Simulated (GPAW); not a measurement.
# Core-hole calculation of the F K edge in BaF2 (Frankdicksonite, Fm-3m), part 2 of 3

How does the F K edge of BaF2 (Frankdicksonite, Fm-3m) move when the bonds are compressed or stretched?

GPAW 26.7.0; X-ray absorption from dipole matrix elements to empty bands, plane-wave PAW LDA.

So far. Step 2 (Ground state of the crystal): The mesh shows a gap of 6.42 eV, so the hole is first treated in a charged cell, without the excited electron.

### Step 4. Spectrum with FCH, F atom 2

The holes are 6.2 Å apart. In GPAW the data set carries the hole's charge, so charge=0 means a charged cell and charge=-1 a neutral one. The excited electron is left out and a uniform background balances the charge. After the field has converged, empty bands are computed with the density fixed and the dipole matrix elements are summed.

The absorber has 4 Ba at 2.68 Å (tetrahedral, site symmetry -43m).

xas.py

```python
import numpy as np
from ase import Atoms
from ase.parallel import parprint, paropen
from gpaw import GPAW, PW, FermiDirac, Mixer, MixerDif, setup_paths
from gpaw.test import gen
setup_paths.insert(0, '.')
gen('F', name='fch1s', xcname='LDA', corehole=(1, 0, 1), write_xml=True)
from gpaw.mpi import world
world.barrier()

atoms = Atoms('Ba4F8',
    cell=[[0, -6.2001, 0],
     [-6.2001, 0, 0],
     [0, 0, -6.2001]],
    scaled_positions=[[0, 0, 0],
     [0.5, 0, 0.5],
     [0, 0.5, 0.5],
     [0.5, 0.5, 0],
     [0.25, 0.25, 0.25],
     [0.75, 0.25, 0.75],
     [0.25, 0.75, 0.75],
     [0.75, 0.75, 0.25],
     [0.75, 0.75, 0.75],
     [0.25, 0.75, 0.25],
     [0.75, 0.25, 0.25],
     [0.25, 0.25, 0.75]],
    pbc=True)
atoms.calc = calc = GPAW(legacy_gpaw=True, mode=PW(500), xc='LDA', setups={4: 'fch1s'},
    kpts={'size': (3, 3, 3), 'gamma': True}, occupations=FermiDirac(0.02),
    charge=0, mixer=Mixer(0.1, 5, 50), maxiter=150,
    convergence={'density': 0.0001}, txt='scf.txt')
energy = atoms.get_potential_energy() + calc.get_reference_energy()
ef = calc.get_fermi_level()
out = dict(energy=energy, fermi=ef, forces=atoms.get_forces().tolist())
parprint(f'all-electron energy {energy:.4f} eV, Fermi level {ef:.4f} eV')
ev = np.array([[calc.get_eigenvalues(k, s) for k in range(len(calc.get_ibz_k_points()))] for s in range(calc.get_number_of_spins())])
out['homo'], out['lumo'], out['counts'] = ev[ev < ef].max(), ev[ev > ef].min(), sorted(set((ev < ef).sum((0, 2)).tolist()))
out['filled'] = (ev[:, 0] < ef).sum(1).tolist()

from ase.units import Ha
from gpaw.xas import dipole_matrix_elements
nb = int(calc.get_number_of_electrons() / 2) + 144
top, nb = nb, nb + 8 + nb // 12
nscf = calc.fixed_density(kpts={'size': (4, 4, 4), 'gamma': True}, nbands=nb,
    convergence={'bands': top, 'eigenstates': 1e-5}, maxiter=60, txt='nscf.txt')
cell = atoms.cell.array
ops = [cell.T @ U.T @ np.linalg.inv(cell.T) for U in nscf.wfs.kd.symmetry.op_scc]
filled = [48]  # bands filled in the ground state, by spin
E = np.arange(-6, 34, 0.1)
fwhm = np.interp(E, [4, 25], [0.9, 3.5])
Y, X, zero, highest = 0, 0, 1e9, 1e9
for spin in range(nscf.get_number_of_spins()):
    wfs = nscf.wfs
    A = dipole_matrix_elements(wfs.setups[4])
    eps = np.zeros((wfs.kd.nibzkpts, nb))
    d = np.zeros((3, A.shape[1], wfs.kd.nibzkpts, nb), complex)
    for kpt in wfs.kpt_u:
        if kpt.s == spin and 4 in kpt.P_ani:
            eps[kpt.k] = kpt.eps_n * Ha
            d[:, :, kpt.k] = (kpt.weight * wfs.nspins / 2) ** 0.5 * np.inner(A, kpt.P_ani[4])
    world.sum(eps)
    world.sum(d)
    T = np.einsum('amkn,bmkn->abkn', d, d.conj()).real
    T = sum(np.einsum('ai,ijkn,bj->abkn', R, T, R) for R in ops) / len(ops)
    empty = np.ones_like(eps, bool) & (np.arange(nb) >= filled[spin])
    zero, highest = min(zero, eps[empty].min()), min(highest, eps[:, top - 1].min())
    lines = [(eps, T, empty)] if spin == 0 else lines + [(eps, T, empty)]
for eps, T, empty in lines:
    f = np.einsum('aakn->akn', T).reshape(3, -1)
    x = eps.ravel() - zero
    w = np.interp(x, E, fwhm) / 2.35482
    g = np.exp(-0.5 * ((E[:, None] - x) / w) ** 2) / (w * (2 * np.pi) ** 0.5)
    Y = Y + (f * empty.ravel()) @ g.T
    X = X + (f * ~empty.ravel()) @ g.T
out.update(E=E.round(2).tolist(), xas=Y.tolist(), xes=X.tolist(), zero=zero, valid=highest - zero, nk=len(eps), nb=nb)
for i in range(0, len(E), 10):
    parprint(f'{E[i]:7.2f}', *(f'{v:10.3e}' for v in Y[:, i]))
import json
with paropen('out.json', 'w') as f:
    json.dump(out, f)
```

Run with:

```console
$ OMP_NUM_THREADS=1 mpirun -n 2 gpaw python xas.py
```

Numbers of over 12 decimals in the logs are rounded to 6 here.

Log:

```text
Input parameters:
  convergence: {density: 0.0001}
  kpts: {gamma: True,
         size: (3, 3, 3)}
  maxiter: 150
  mixer: {backend: pulay,
          beta: 0.1,
          method: separate,
          nmaxold: 5,
          weight: 50}
  mode: {ecut: 500.0,
         name: pw}
  occupations: {fixmagmom: False,
                name: fermi-dirac,
                width: 0.02}
  setups: {4: fch1s}

Initialize ...

[... PAW data sets ...]

Reference energy: -905319.443654  # eV

Spin-paired calculation

[... convergence settings ...]
Symmetries present (total): 6
  [... symmetry matrices ...]

27 k-points: 3 x 3 x 3 Monkhorst-Pack grid
6 k-points in the irreducible part of the Brillouin zone
       k-points in crystal coordinates                weights
   0:     0.00000000    0.00000000    0.00000000          1/27
   1:     0.33333333    0.00000000   -0.33333333          6/27
   2:     0.33333333    0.00000000    0.00000000          6/27
   3:     0.33333333    0.33333333   -0.33333333          6/27
   4:     0.33333333    0.33333333    0.00000000          6/27
   5:     0.33333333    0.33333333    0.33333333          2/27

Wave functions: Plane wave expansion
  Cutoff energy: 500.000 eV
  Number of coefficients (min, max): 6031, 6078
  Pulay-stress correction: 0.000000 eV/Ang^3 (de/decut=0.000000)
  Using FFTW library
  Wavefunction extrapolation:
    Improved wavefunction reuse through dual PAW basis

Occupation numbers: Fermi-Dirac:
  width: 0.0200  # eV

Eigensolver
   Davidson(niter=2)

Densities:
  Coarse grid: 32*32*32 grid
  Fine grid: 64*64*64 grid
  Total Charge: 1.000000

Density mixing:
  Method: separate
  Backend: pulay
  Linear mixing parameter: 0.1
  old densities: 5
  Width of damping distribution: 1.1
  Damping of long wavelength oscillations: 50

[... Hamiltonian set-up ...]
Number of atoms: 12
Number of atomic orbitals: 52
Number of bands in calculation: 52
Number of valence electrons: 96
Bands to converge: occupied

... initialized

Initializing position-dependent things.

Density initialized from atomic densities
Creating initial wave functions:
  52 bands from LCAO basis set

                     Ba
            Ba

         F      F
       F     BaF
                   Ba

         F      F
       F       F

Atomic positions and initial magnetic moments

Positions:
   0 Ba     0.000000    0.000000    0.000000    ( 0.0000,  0.0000,  0.0000)
   1 Ba     0.000000   -3.100050   -3.100050    ( 0.0000,  0.0000,  0.0000)
   2 Ba    -3.100050    0.000000   -3.100050    ( 0.0000,  0.0000,  0.0000)
   3 Ba    -3.100050   -3.100050    0.000000    ( 0.0000,  0.0000,  0.0000)
   4 F     -1.550025   -1.550025   -1.550025    ( 0.0000,  0.0000,  0.0000)
   5 F     -1.550025   -4.650075   -4.650075    ( 0.0000,  0.0000,  0.0000)
   6 F     -4.650075   -1.550025   -4.650075    ( 0.0000,  0.0000,  0.0000)
   7 F     -4.650075   -4.650075   -1.550025    ( 0.0000,  0.0000,  0.0000)
   8 F     -4.650075   -4.650075   -4.650075    ( 0.0000,  0.0000,  0.0000)
   9 F     -4.650075   -1.550025   -1.550025    ( 0.0000,  0.0000,  0.0000)
  10 F     -1.550025   -4.650075   -1.550025    ( 0.0000,  0.0000,  0.0000)
  11 F     -1.550025   -1.550025   -4.650075    ( 0.0000,  0.0000,  0.0000)

Unit cell:
           periodic     x           y           z      points  spacing
  1. axis:    yes    0.000000   -6.200100    0.000000    32     0.1938
  2. axis:    yes   -6.200100    0.000000    0.000000    32     0.1938
  3. axis:    yes    0.000000    0.000000   -6.200100    32     0.1938

  Lengths:   6.200100   6.200100   6.200100
  Angles:   90.000000  90.000000  90.000000

Effective grid spacing dv^(1/3) = 0.1938

iter:   1  -102.326217
iter:   2   -98.873481   -0.89  -1.07
iter:   3   -94.638129   -0.36  -1.16
iter:   4   -94.379181   -1.49  -1.40
iter:   5   -94.376546   -1.37  -1.59
iter:   6   -94.361101c  -1.56  -2.01
iter:   7   -94.233420   -2.24  -2.05
iter:   8   -94.237084   -3.06  -2.79
iter:   9   -94.236456c  -2.63  -2.68
iter:  10   -94.230929c  -3.84  -2.74
iter:  11   -94.231762c  -3.46  -3.22
iter:  12   -94.230813c  -4.22  -3.11
iter:  13   -94.230833c  -4.88  -3.50
iter:  14   -94.230794c  -6.24  -3.60
iter:  15   -94.230782c  -5.61  -3.88
iter:  16   -94.230773c  -6.18  -4.09c
iter:  17   -94.230774c  -7.27  -4.19c
iter:  18   -94.230774c  -7.71c -4.30c

Converged after 18 iterations.

Dipole moment: (0.731855, 0.731855, 0.731855) |e|*Ang

Energy contributions relative to reference atoms: (reference = -905319.443654)

Kinetic:        +50.095151
Potential:      -69.669041
External:        +0.000000
XC:             -76.283739
Entropy (-ST):   -0.000000
Local:           +1.626855
SIC:             +0.000000
--------------------------
Free energy:    -94.230774
Extrapolated:   -94.230774

Showing only first 2 kpts
 Kpt  Band  Eigenvalues  Occupancy
  0    46      1.73089    2.00000
  0    47      1.73089    2.00000
  0    48      7.71623    0.00000
  0    49      8.42831    0.00000

  1    46      1.70853    2.00000
  1    47      1.83314    2.00000
  1    48      8.85724    0.00000
[...]
Fermi level: 3.63708

Gap: 5.883 eV
Transition (v -> c):
  (s=0, k=1, n=47, [0.33, 0.00, -0.33]) -> (s=0, k=0, n=48, [0.00, 0.00, 0.00])
Direct/indirect transitions are different
Direct gap: 5.985 eV
Transition at: (s=0, k=0, n=47, [0.00, 0.00, 0.00])

Forces in eV/Ang:
  0 Ba    1.04497    1.04497    1.04497
  1 Ba    1.04497   -1.04497   -1.04497
  2 Ba   -1.04497    1.04497   -1.04497
  3 Ba   -1.04497   -1.04497    1.04497
  4 F    -0.00000   -0.00000   -0.00000
  5 F     0.00000    0.00000    0.00000
  6 F     0.00000    0.00000    0.00000
  7 F     0.00000    0.00000    0.00000
  8 F    -0.00000   -0.00000   -0.00000
  9 F    -0.00000   -0.00000   -0.00000
 10 F    -0.00000   -0.00000   -0.00000
 11 F    -0.00000   -0.00000   -0.00000
Scalar-relativistic atomic LDA calculation for F (Fluorine, Z=9)
Core hole in 1s state (1s occupation: 1.0)
300 radial gridpoints.
|------------------------------------------------|
|------------------------------------------------|
[... the atom generator's iteration count ...]

Energy contributions:
-------------------------
Kinetic:      +73.074518
XC:            -7.529720
Potential:   -138.883139
-------------------------
Total:        -73.338341

state      eigenvalue         ekin         rmax
-----------------------------------------------
1s^1.0 :   -27.508849    38.870947        0.112
2s^2.0 :    -1.877741     5.094802        0.712
2p^5.0 :    -1.212468     4.802793        0.605
-----------------------------------------------
(units: Bohr and Hartree)

Generating PAW setup
Kinetic energy of the core from tauc = 38.910803
Cutoffs:
rc(s)=1.200
rc(p)=1.200
rc(d)=1.200
rc(vbar)=1.080
rc(comp)=1.200
rc(nct)=1.200

Kinetic energy of the core states: 38.870947
Charge: 1.0
Core electrons: 1.0
Valence electrons: 7.0
Pseudo-core charge: 0.000102
Shape function alpha=6.944
Pseudo-electron charge 5.398325
state    eigenvalue         norm
--------------------------------
2s(2) :    -1.877741     1.039630
*s    :    -0.877741
2p(5) :    -1.212468     0.663793
*p    :    -0.212468
*d    :     0.000000
--------------------------------

Diagonalizing with gridspacing h=0.050

state   all-electron     PAW
-------------------------------
2s:      -1.877741    -1.879888
2p:      -1.212468    -1.215269
*d:                   -0.058611
*f:                   -0.013370
-------------------------------
all-electron energy -905413.6744 eV, Fermi level 3.6371 eV
[...]
31.00  3.743e-05  3.743e-05  3.743e-05
  32.00  3.071e-05  3.071e-05  3.071e-05
  33.00  2.532e-05  2.532e-05  2.532e-05
```

The job ended after 3.9 min (2 MPI ranks of Arm Neoverse V1, shared host; peak memory 0.5 GiB).

The F K spectrum, F atom 2, full core hole (charged cell) (energy from the lowest empty level; intensity scaled to a mean of 1 over the first 20 eV):

```
E (eV)  intensity
  -2.0       0.00
  -1.4       0.00
  -0.8       0.00
  -0.2       0.02
   0.4       0.36
   1.0       1.61
   1.6       1.48
   2.2       0.64
   2.8       1.10
   3.4       1.37
   4.0       1.60
   4.6       2.68
   5.2       1.75
   5.8       0.46
   6.4       0.40
   7.0       0.73
   7.6       1.05
   8.2       0.87
   8.8       0.59
   9.4       0.59
  10.0       0.76
  10.6       0.80
  11.2       0.72
  11.8       0.65
  12.4       0.63
  13.0       0.69
  13.6       0.83
  14.2       0.97
  14.8       1.04
  15.4       1.04
  16.0       1.01
  16.6       1.02
  17.2       1.11
  17.8       1.22
  18.4       1.24
  19.0       1.13
  19.6       0.95
  20.2       0.77
  20.8       0.64
  21.4       0.59
  22.0       0.63
  22.6       0.72
  23.2       0.86
  23.8       1.00
  24.4       1.11
  25.0       1.14
  25.6       1.11
  26.2       1.05
  26.8       0.99
  27.4       0.97
  28.0       1.01
  28.6       1.10
  29.2       1.18
  29.8       1.22
  30.4       1.20
  31.0       1.11
```

Main maxima below 24 eV (height): 1.3 eV (1.84), 4.7 eV (2.77), 7.7 eV (1.06), 10.4 eV (0.81) and 18.2 eV (1.24). A K edge sees empty p states on the absorber.

The hole costs E(hole) − E(ground) = 682.33 eV, and the lowest empty level of the hole cell on the spectrum's mesh lies at 7.72 eV, which puts the zero at 690.04 eV. One term is added: -9.89 eV, since the hole is spin-paired here and a spin-polarised one costs that much less in the free atom (computed apart). The photon energy is then 680.15 eV. The functional and the charged cell's background leave an error in such absolute values: in the free atom LDA prices this hole 4.7 eV below PBE (computed apart), and PBE is itself good to a few eV.

### Step 5. Reference energy of the supercell

The cell changes for the next run, so it gets a reference energy of its own.

The cell differs from the one that the last finished run ended in (a 6.200 → 6.137 Å, b 6.200 → 6.137 Å, c 6.200 → 6.137 Å).

scf.py

```python
import numpy as np
from ase import Atoms
from ase.parallel import parprint, paropen
from gpaw import GPAW, PW, FermiDirac, Mixer, MixerDif, setup_paths
from gpaw.test import gen
setup_paths.insert(0, '.')
gen('F', name='nch1s', xcname='LDA', corehole=(1, 0, 0), write_xml=True)
from gpaw.mpi import world
world.barrier()

atoms = Atoms('Ba4F8',
    cell=[[0, -6.13746845, 0],
     [-6.13746845, 0, 0],
     [0, 0, -6.13746845]],
    scaled_positions=[[0, 0, 0],
     [0.5, 0, 0.5],
     [0, 0.5, 0.5],
     [0.5, 0.5, 0],
     [0.25, 0.25, 0.25],
     [0.75, 0.25, 0.75],
     [0.25, 0.75, 0.75],
     [0.75, 0.75, 0.25],
     [0.75, 0.75, 0.75],
     [0.25, 0.75, 0.25],
     [0.75, 0.25, 0.25],
     [0.25, 0.25, 0.75]],
    pbc=True)
atoms.calc = calc = GPAW(legacy_gpaw=True, mode=PW(500), xc='LDA', setups={4: 'nch1s'},
    kpts={'size': (3, 3, 3), 'gamma': True}, occupations=FermiDirac(0.02),
    charge=0, mixer=Mixer(0.1, 5, 50), maxiter=150,
    convergence={'density': 0.0001}, txt='scf.txt')
energy = atoms.get_potential_energy() + calc.get_reference_energy()
ef = calc.get_fermi_level()
out = dict(energy=energy, fermi=ef, forces=atoms.get_forces().tolist())
parprint(f'all-electron energy {energy:.4f} eV, Fermi level {ef:.4f} eV')
ev = np.array([[calc.get_eigenvalues(k, s) for k in range(len(calc.get_ibz_k_points()))] for s in range(calc.get_number_of_spins())])
out['homo'], out['lumo'], out['counts'] = ev[ev < ef].max(), ev[ev > ef].min(), sorted(set((ev < ef).sum((0, 2)).tolist()))
out['filled'] = (ev[:, 0] < ef).sum(1).tolist()
import json
with paropen('out.json', 'w') as f:
    json.dump(out, f)
```

Run with:

```console
$ OMP_NUM_THREADS=1 mpirun -n 2 gpaw python scf.py
```

Log:

```text
Input parameters:
  convergence: {density: 0.0001}
  kpts: {gamma: True,
         size: (3, 3, 3)}
  maxiter: 150
  mixer: {backend: pulay,
          beta: 0.1,
          method: separate,
          nmaxold: 5,
          weight: 50}
  mode: {ecut: 500.0,
         name: pw}
  occupations: {fixmagmom: False,
                name: fermi-dirac,
                width: 0.02}
  setups: {4: nch1s}

Initialize ...

[...]
2s(2) :    -1.089490     1.062936
*s    :    -0.089490
2p(5) :    -0.415007     0.777410
*p    :     0.584993
*d    :     0.000000
--------------------------------

Diagonalizing with gridspacing h=0.050

state   all-electron     PAW
-------------------------------
2s:      -1.089490    -1.091166
2p:      -0.415007    -0.417133
*d:                    0.051257
*f:                    0.077758
-------------------------------
all-electron energy -906096.1293 eV, Fermi level 3.8093 eV
[key lines of the parts left out:]
Converged after 27 iterations.
Dipole moment: (0.000000, 0.000000, 0.000000) |e|*Ang
Free energy:    -73.364780
Fermi level: 3.80928
```

It took 33 s on 2 MPI ranks; peak memory 0.27 GiB.

Reference energy: -906096.129 eV with the cores included.

### Step 6. Spectrum with FCH, F atom 2

Shorter bonds are expected to push antibonding states and scattering resonances up, and longer ones down; the cell is scaled to test that.

Changed against the first core-hole run: volume scale from 1 to 0.97.

Changes to xas.py since step 4:

```diff
@@ -11,5 +11,5 @@
 atoms = Atoms('Ba4F8',
-    cell=[[0, -6.2001, 0],
-     [-6.2001, 0, 0],
-     [0, 0, -6.2001]],
+    cell=[[0, -6.13746845, 0],
+     [-6.13746845, 0, 0],
+     [0, 0, -6.13746845]],
     scaled_positions=[[0, 0, 0],
@@ -41,3 +41,3 @@
 from gpaw.xas import dipole_matrix_elements
-nb = int(calc.get_number_of_electrons() / 2) + 144
+nb = int(calc.get_number_of_electrons() / 2) + 140
 top, nb = nb, nb + 8 + nb // 12
```

Run with:

```console
$ OMP_NUM_THREADS=1 mpirun -n 2 gpaw python xas.py
```

Log:

```text
Input parameters:
  convergence: {density: 0.0001}
  kpts: {gamma: True,
         size: (3, 3, 3)}
  maxiter: 150
  mixer: {backend: pulay,
          beta: 0.1,
          method: separate,
          nmaxold: 5,
          weight: 50}
  mode: {ecut: 500.0,
         name: pw}
  occupations: {fixmagmom: False,
                name: fermi-dirac,
                width: 0.02}
  setups: {4: fch1s}

Initialize ...

[...]
*p    :    -0.212468
*d    :     0.000000
--------------------------------

Diagonalizing with gridspacing h=0.050

state   all-electron     PAW
-------------------------------
2s:      -1.877741    -1.879888
2p:      -1.212468    -1.215269
*d:                   -0.058611
*f:                   -0.013370
-------------------------------
all-electron energy -905414.0347 eV, Fermi level 3.9635 eV
[...]
32.00  3.508e-05  3.508e-05  3.508e-05
  33.00  2.846e-05  2.846e-05  2.846e-05
[key lines of the parts left out:]
Converged after 18 iterations.
Dipole moment: (0.712582, 0.712582, 0.712582) |e|*Ang
Free energy:    -94.591066
Fermi level: 3.96346
```

The job ended after 4.1 min (2 MPI ranks; peak memory 0.49 GiB).

```
E (eV)  first run  this run
  -2.0       0.00      0.00
  -1.0       0.00      0.00
   0.0       0.05      0.08
   1.0       1.61      1.69
   2.0       0.78      0.69
   3.0       1.24      1.22
   4.0       1.60      1.52
   5.0       2.39      2.67
   6.0       0.37      0.41
   7.0       0.73      0.62
   8.0       0.98      1.05
   9.0       0.55      0.58
  10.0       0.76      0.70
  11.0       0.75      0.77
  12.0       0.64      0.63
  13.0       0.69      0.65
  14.0       0.92      0.87
  15.0       1.05      1.03
  16.0       1.01      1.02
  17.0       1.07      1.03
  18.0       1.24      1.21
  19.0       1.13      1.21
  20.0       0.83      0.93
  21.0       0.61      0.65
  22.0       0.63      0.59
  23.0       0.81      0.71
  24.0       1.04      0.94
  25.0       1.14      1.11
  26.0       1.07      1.10
  27.0       0.98      0.99
  28.0       1.01      0.95
  29.0       1.16      1.06
  30.0       1.22      1.21
  31.0       1.11      1.20
```

The scaled spectrum changes by 8 % r.m.s. The highest intensity below 16 eV goes from 4.7 eV (2.77) to 4.8 eV (2.82).

The photon energy of the zero moves by +0.15 eV.

### Step 7. Reference energy of the supercell

The cell changes for the next run, so it gets a reference energy of its own.

The cell differs from the one that the last finished run ended in (a 6.137 → 6.261 Å, b 6.137 → 6.261 Å, c 6.137 → 6.261 Å).

Changes to scf.py since step 5:

```diff
@@ -11,5 +11,5 @@
 atoms = Atoms('Ba4F8',
-    cell=[[0, -6.13746845, 0],
-     [-6.13746845, 0, 0],
-     [0, 0, -6.13746845]],
+    cell=[[0, -6.26149112, 0],
+     [-6.26149112, 0, 0],
+     [0, 0, -6.26149112]],
     scaled_positions=[[0, 0, 0],
```

Run with:

```console
$ OMP_NUM_THREADS=1 mpirun -n 2 gpaw python scf.py
```

Log:

```text
Input parameters:
  convergence: {density: 0.0001}
  kpts: {gamma: True,
         size: (3, 3, 3)}
  maxiter: 150
  mixer: {backend: pulay,
          beta: 0.1,
          method: separate,
          nmaxold: 5,
          weight: 50}
  mode: {ecut: 500.0,
         name: pw}
  occupations: {fixmagmom: False,
                name: fermi-dirac,
                width: 0.02}
  setups: {4: nch1s}

Initialize ...

[...]
2s(2) :    -1.089490     1.062936
*s    :    -0.089490
2p(5) :    -0.415007     0.777410
*p    :     0.584993
*d    :     0.000000
--------------------------------

Diagonalizing with gridspacing h=0.050

state   all-electron     PAW
-------------------------------
2s:      -1.089490    -1.091166
2p:      -0.415007    -0.417133
*d:                    0.051257
*f:                    0.077758
-------------------------------
all-electron energy -906095.8016 eV, Fermi level 3.1660 eV
[key lines of the parts left out:]
Converged after 21 iterations.
Dipole moment: (0.000000, 0.000000, 0.000000) |e|*Ang
Free energy:    -73.037060
Fermi level: 3.16601
```

The job ended after 40 s (2 MPI ranks; peak memory 0.28 GiB).

Reference energy: -906095.802 eV with the cores included.

(Continued in part 3 of 3.)

[Banner, clock and machine lines of the logs are left out without a mark of their own.]

[Logs are printed without paths, hosts, clocks, repeated set-up lines and the standing remarks that a program may print on its own settings, such as how far it seeks lower states.]

[Hosts, paths, dates, database ids (printed as entryN), source tags and the programs' standing remarks are cut or masked in the printed files.]

[Lists of maxima count a maximum above −3 eV only where it reaches 4 % of the highest in the window and stands out from its surroundings by 2 % of it (1.5 % where it reaches 55 %); shoulders and weaker maxima are passed over, and of the rest the first, up to two pre-edge ones and the few strongest are named.]
